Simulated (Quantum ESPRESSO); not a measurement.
Computed results, one entry a study.

**Sn (Fd-3m): zone-centre phonons**

Symmetry: Fd-3m, No. 227, cubic system. Conventional cell: a = 6.658 Å, b = 6.658 Å, c = 6.658 Å, α = 90.00°, β = 90.00°, γ = 90.00°. Sn has 4 Sn at 2.88 Å nearest.

```
method                                                                 : DFT PBE, scalar-relativistic, plane waves, PseudoDojo norm-conserving pseudopotentials
program                                                                : Quantum ESPRESSO 7.5
settings of one run                                                    : cutoff 79 Ry, 12×12×12 k-mesh, Marzari-Vanderbilt occupations, smearing width 0.02 Ry, response threshold 1.00e-18, q point (0, 0, 0)
notes                                                                  : The database entry behind the starting cell differs from later determinations by our own check (about 0.3 % short, nanocrystals). In a metal the frequencies hang on the k mesh and the smearing, most of all near Kohn anomalies.
space group after relaxation                                           : Fd-3m
volume per atom                                                        : 36.9 Å³
highest optical zone-centre mode (no LO-TO term)                       : 173 cm⁻¹
imaginary optical modes at the zone centre (no q mesh in this session) : none
```

At the PBE level the optical modes of Sn (Fd-3m) at the zone centre lie at 173 cm⁻¹. These are harmonic frequencies at zero temperature: anharmonic shifts and linewidths and thermal expansion are left out.

Wall times in the study that this comes from, which may hold more runs than are used here (PBE, Sn, 2 atoms), on shared hosts:

| program | run | k-mesh | cutoff | hardware | runs | wall time |
| --- | --- | --- | --- | --- | --- | --- |
| Quantum ESPRESSO's pw.x | SCF | 6×6×6 | 79 Ry | 8 MPI ranks of Intel Xeon 6975P-C (Granite Rapids) | 1 | 5.5 s |
| Quantum ESPRESSO's pw.x | cell relaxation | 10×10×10 | 95 Ry | 8 MPI ranks of Intel Xeon 6975P-C (Granite Rapids) | 1 | 97 s |
| Quantum ESPRESSO's pw.x | SCF | 12×12×12 | 79 Ry | 8 MPI ranks of Intel Xeon 6975P-C (Granite Rapids) | 2 | 20 to 53 s each |
| Quantum ESPRESSO's ph.x | phonons by linear response | 12×12×12 | 79 Ry | 8 MPI ranks of Intel Xeon 6975P-C (Granite Rapids) | 1 | 6.2 min |
| Quantum ESPRESSO's dynmat.x | zone-centre modes, IR and Raman | 12×12×12 | 79 Ry | 1 thread of Intel Xeon 6975P-C (Granite Rapids) | 1 | 0.67 s |

Each time is that of one step. Some steps read the files of earlier runs, which need not all be listed here.

[Host names and launcher messages were left out of these logs when they were recorded.]

[Logs are printed without paths, hosts, clocks, repeated set-up lines and the standing remarks that a program may print on its own settings, such as how far it seeks lower states.]

[Hosts, paths, dates, database ids (printed as entryN), source tags and the programs' standing remarks are cut or masked in the printed files.]
